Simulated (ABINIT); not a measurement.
**SnS2 (Berndtite-2T): G0W0 with ABINIT, start to end**

How does a plane-wave GW calculation on SnS2 (Berndtite-2T) run from the first input to the gap?

Method: PBEsol and many-body steps on it, plane waves, in ABINIT 10.8.3.

The database entry behind the starting cell differs from later determinations by our own check (c about 0.5 % short), so it need not match the best structure at ambient conditions.

## (1) Set-up

Symmetry: P-3m1, No. 164, trigonal system. Conventional cell: a = 3.639 Å, b = 3.639 Å, c = 5.868 Å, α = 90.00°, β = 90.00°, γ = 120.00°. Sn has 6 S at 2.56 Å nearest. Nearest to S lie 3 Sn at 2.56 Å. Farther neighbours and most contacts between anions are not listed.

The cell and positions come from the Crystallography Open Database and are kept as given unless a step says otherwise.

## (2) Ground state

This step: ABINIT 10.8.3; DFT, PBEsol, plane waves, norm-conserving pseudopotentials.

The ground-state density comes first.

run.abi reads:

```
acell 3*1.0 Angstrom
rprim 
  3.639000000016 -0.000000000004 0.000000000000
  -1.819500000005 3.151466444388 0.000000000000
  0.000000000000 0.000000000000 5.868000000000
ntypat 2
znucl 50 16
natom 3
typat 1 2 2
xred 
  0.000000000000 0.000000000000 0.000000000000
  0.333333333333 0.666666666667 0.250000000000
  0.666666666667 0.333333333333 0.750000000000
pp_dirpath "pseudos"
pseudos "Sn.upf, S.upf"
ecut 38
ngkpt 6 6 4
nshiftk 1
shiftk 0 0 0
kptopt 1
chksymbreak 0
nband 22
occopt 1
tolvrs 1e-10
nstep 60
prtwf 0
optforces 0
optstress 0
indata_prefix "in"
outdata_prefix "out"
tmpdata_prefix "tmp"
```

Run with:

```sh
$ OMP_NUM_THREADS=1 mpirun -n 8 abinit run.abi > log
```

Numbers of over 12 decimals in the logs are rounded to 6 here.

What it wrote:

```text
.Version 10.8.3 of ABINIT. v10.8.2 released Aug 2026.

 Symmetries : space group P-3 m 1 (#164); Bravais hP (primitive hexag.)
================================================================================
 Values of the parameters that define the memory need of the present run
     intxc =       0    ionmov =       0      iscf =       7    lmnmax =       6
     lnmax =       6     mgfft =      64  mpssoang =       3    mqgrid =    3078
     natom =       3  nloc_mem =       1    nspden =       1   nspinor =       1
    nsppol =       1      nsym =      12    n1xccc =    2501    ntypat =       2
    occopt =       1   xclevel =       2
-    mband =          22        mffmem =           1         mkmem =           3
       mpw =        5137          nfft =      102400          nkpt =          24
================================================================================
  Rough estimation (10% accuracy) of disk space for files :
================================================================================

--------------------------------------------------------------------------------
------------- Echo of variables that govern the present computation ------------
--------------------------------------------------------------------------------
 -outvars: echo values of preprocessed input variables --------
            acell      1.8897261259E+00  1.8897261259E+00  1.8897261259E+00 Bohr

      chksymbreak           0
             ecut      3.80000000E+01 Hartree
-          fftalg         312

              ixc     -116133
              kpt      0.00000000E+00  0.00000000E+00  0.00000000E+00
                       1.66666667E-01  0.00000000E+00  0.00000000E+00
                       3.33333333E-01  0.00000000E+00  0.00000000E+00
                       5.00000000E-01  0.00000000E+00  0.00000000E+00
                       1.66666667E-01  1.66666667E-01  0.00000000E+00
                       3.33333333E-01  1.66666667E-01  0.00000000E+00
                       3.33333333E-01  3.33333333E-01  0.00000000E+00
                       0.00000000E+00  0.00000000E+00  2.50000000E-01
                       1.66666667E-01  0.00000000E+00  2.50000000E-01
   [... 13 further rows ...]
                       3.33333333E-01  1.66666667E-01  5.00000000E-01
                       3.33333333E-01  3.33333333E-01  5.00000000E-01
         kptrlatt        6    0    0      0    6    0      0    0    4
          kptrlen      4.12602802E+01
P           mkmem           3
            natom           3
            nband          22
            ngfft          40      40      64
             nkpt          24
            nstep          60
             nsym          12
           ntypat           2
              occ      2.000000  2.000000  2.000000  2.000000  2.000000  2.000000
                       2.000000  2.000000  2.000000  2.000000  2.000000  2.000000
                       2.000000  2.000000  2.000000  2.000000  2.000000  0.000000
                       0.000000  0.000000  0.000000  0.000000
        optforces           0
        optstress           0
            prtwf           0
            rprim      3.6390000000E+00 -4.0000000000E-12  0.0000000000E+00
[...]
spgroup         164

           tolvrs      1.00000000E-10

             xred      0.0000000000E+00  0.0000000000E+00  0.0000000000E+00
[...]
znucl       50.00000   16.00000

================================================================================

 chkinp: Checking input parameters for consistency.

================================================================================
== DATASET  1 ==================================================================
-   mpi_nproc: 8, omp_nthreads: 1 (-1 if OMP is not activated)

--- !DatasetInfo
iteration_state: {dtset: 1, }
dimensions: {natom: 3, nkpt: 24, mband: 22, nsppol: 1, nspinor: 1, nspden: 1, mpw: 5137, }
cutoff_energies: {ecut:  38.0, pawecutdg:  -1.0, }
electrons: {nelect:   3.40000000E+01, charge:   0.00000000E+00, occopt:   1.00000000E+00, tsmear:   1.00000000E-02, }

 Real(R)+Recip(G) space primitive vectors, cartesian coordinates (Bohr,Bohr^-1):
 R(1)=  6.8767134  0.0000000  0.0000000  G(1)=  0.1454183  0.0839573  0.0000000
 R(2)= -3.4383567  5.9554085  0.0000000  G(2)=  0.0000000  0.1679146  0.0000000
 R(3)=  0.0000000  0.0000000 11.0889129  G(3)=  0.0000000  0.0000000  0.0901802
 Unit cell volume ucvol=  4.5413131E+02 bohr^3
 Angles (23,13,12)=  9.00000000E+01  9.00000000E+01  1.20000000E+02 degrees

 getcut: wavevector=  0.0000  0.0000  0.0000  ngfft=  40  40  64
         ecut(hartree)=     38.000   => boxcut(ratio)=   2.07986

--- Pseudopotential description ------------------------------------------------
- Sn Generated using ONCVPSP code by D. R. Hamann
- 50.00000  22.00000  180301                  znucl, zion, pspdat
12 -116133 2 -1 1628                          pspcod,pspxc,lmax,lloc,mmax
     nproj     2     2     2
  pspatm : epsatm=   27.40034533
         --- l  ekb(1:nproj) -->
[...]
pspatm: atomic psp has been read  and splines computed

- S Generated using ONCVPSP code by D. R. Hamann
- 16.00000   6.00000  180301                  znucl, zion, pspdat
12 -116133 2 -1 1146                          pspcod,pspxc,lmax,lloc,mmax
     nproj     2     2     2
  pspatm : epsatm=    8.71840686
         --- l  ekb(1:nproj) -->
[...]
pspatm: atomic psp has been read  and splines computed

   1.52446341E+03                                ecore*ucvol(ha*bohr**3)
--------------------------------------------------------------------------------

_setup2: Arith. and geom. avg. npw (full set) are    5081.979    5081.955

================================================================================

--- !BeginCycle
iteration_state: {dtset: 1, }
solver: {iscf: 7, nstep: 60, nline: 4, wfoptalg: 0, }
tolerances: {tolvrs: 1.00E-10, }

     iter   Etot(hartree)      deltaE(h)  residm     vres2
 ETOT  1  -242.99300427346    -2.430E+02 2.966E-01 2.965E+02
 ETOT  2  -243.49229546556    -4.993E-01 3.175E-02 6.760E+01
 ETOT  3  -243.49943775646    -7.142E-03 1.939E-03 7.872E-01
 ETOT  4  -243.49949274964    -5.499E-05 7.988E-03 4.063E-02
 ETOT  5  -243.49949490151    -2.152E-06 3.737E-03 1.373E-02
 ETOT  6  -243.49949764127    -2.740E-06 8.506E-04 2.211E-03
 ETOT  7  -243.49949776705    -1.258E-07 9.060E-04 3.330E-05
 ETOT  8  -243.49949776842    -1.369E-09 1.230E-04 1.542E-05
 ETOT  9  -243.49949776937    -9.524E-10 1.560E-04 5.677E-08
 ETOT 10  -243.49949776938    -6.111E-12 5.612E-05 2.029E-09
 ETOT 11  -243.49949776938     2.359E-12 2.887E-05 6.142E-11

 At SCF step   11       vres2   =  6.14E-11 < tolvrs=  1.00E-10 =>converged.

--- !ResultsGS
iteration_state: {dtset: 1, }
comment   : Summary of ground state results
lattice_vectors:
- [  6.8767134,  -0.0000000,   0.0000000, ]
- [ -3.4383567,   5.9554085,   0.0000000, ]
- [  0.0000000,   0.0000000,  11.0889129, ]
lattice_lengths: [   6.87671,    6.87671,   11.08891, ]
lattice_angles: [ 90.000,  90.000, 120.000, ] # degrees, (23, 13, 12)
lattice_volume:   4.5413131E+02
convergence: {deltae:  2.359E-12, res2:  6.142E-11, residm:  2.887E-05, diffor:  0.000E+00, }
etotal    :  -2.43499498E+02
entropy   :   0.00000000E+00
fermie    :   1.77283195E-01
cartesian_stress_tensor: null
pressure_GPa: null
xred      :
- [  0.0000E+00,   0.0000E+00,   0.0000E+00, Sn]
- [  3.3333E-01,   6.6667E-01,   2.5000E-01,  S]
- [  6.6667E-01,   3.3333E-01,   7.5000E-01,  S]
cartesian_forces: null
force_length_stats: {min: null, max: null, mean: null, }

 Integrated electronic density in atomic spheres:
 ------------------------------------------------
 Atom  Sphere_radius  Integrated_density
[...]
2        2.00000          3.85842243
    3        2.00000          3.85842243
================================================================================

 ----iterations are completed or convergence reached----

 Mean square residual over all n,k,spin=   15.553E-08; max=  28.870E-06
 reduced coordinates (array xred) for    3 atoms
       0.000000000000      0.000000000000      0.000000000000
       0.333333333333      0.666666666667      0.250000000000
       0.666666666667      0.333333333333      0.750000000000
 rms dE/dt=  0.0000E+00; max dE/dt=  0.0000E+00; dE/dt below (all hartree)
    1       0.000000000000      0.000000000000      0.000000000000
    2       0.000000000000      0.000000000000      0.000000000000
    3       0.000000000000      0.000000000000      0.000000000000

 cartesian coordinates (angstrom) at end:
    1      0.000000     0.000000     0.000000
    2      2e-12     2.100978     1.467000
    3      1.819500     1.050489     4.401000
 length scales=  1.889726125908  1.889726125908  1.889726125908 bohr
              =  1.000000000000  1.000000000000  1.000000000000 angstroms
 prteigrs : about to open file out_EIG
 Fermi (or HOMO) energy (hartree) =   0.17728   Average Vxc (hartree)=  -0.37040
 Eigenvalues (hartree) for nkpt=  24  k points:
 kpt#   1, nband= 22, wtk=  0.00694, kpt=  0.0000  0.0000  0.0000 (reduced coord)
  -4.55578   -2.93223   -2.93223   -2.93204   -0.59191   -0.59191   -0.59014   -0.58910
  -0.58910   -0.33419   -0.25602   -0.03360    0.15271    0.15271    0.16299    0.16299
   0.17728    0.24561    0.30618    0.37350    0.37350    0.50022
 prteigrs : prtvol=0 or 1, do not print more k-points.

--- !EnergyTerms
iteration_state     : {dtset: 1, }
comment             : Components of total free energy in Hartree
kinetic             :  8.48273036486238E+01
hartree             :  1.00311206924564E+02
xc                  : -3.31496082023190E+01
Ewald energy        : -1.11605022302957E+02
psp_core            :  3.35687797161655E+00
local_psp           : -2.83960461503376E+02
non_local_psp       : -3.27979430553039E+00
total_energy        : -2.43499497769378E+02
total_energy_eV     : -6.62595888450494E+03
band_energy         : -3.27282944300810E+01

== END DATASET(S) ==============================================================
================================================================================

 -outvars: echo values of variables after computation  --------
           etotal     -2.4349949777E+02
            nband          22
             nkpt          24
          spgroup         164
 [... the other variables as echoed above ...]

 Calculation completed.
```

It took 16 s on 8 MPI ranks of Arm Neoverse V1, shared host; peak memory 0.74 GiB.

This step gave:

* total energy: -6625.9589 eV
* gap: 1.366 eV
* k of the valence top: 0, 0, 0
* k of the conduction bottom: 0.5, 0, 0.25
* least direct gap: 1.859 eV

The gap is indirect, with the least direct gap 0.49 eV higher.

(Continued in part 2 of 3.)

[Paths, hosts, dates, memory and timing lines, banners, echoed tables and standing remarks are left out of the program output.]

[Logs are printed without paths, hosts, clocks, repeated set-up lines and the standing remarks that a program may print on its own settings, such as how far it seeks lower states.]

[Runs of the session that timed out or met a known fault of the program may be left out.]

[Hosts, paths, dates, database ids (printed as entryN), source tags and the programs' standing remarks are cut or masked in the printed files.]

[G0W0 gaps are taken among the corrected bands and points alone; a level outside them can change the order at an edge.]

[Where the unnamed code stands beside ABINIT at settings called matched, ABINIT's density can come from a denser mesh and the files from another edition; pairs whose starting gaps differed by over 0.03 eV were left out, so agreement reads better than it is.]
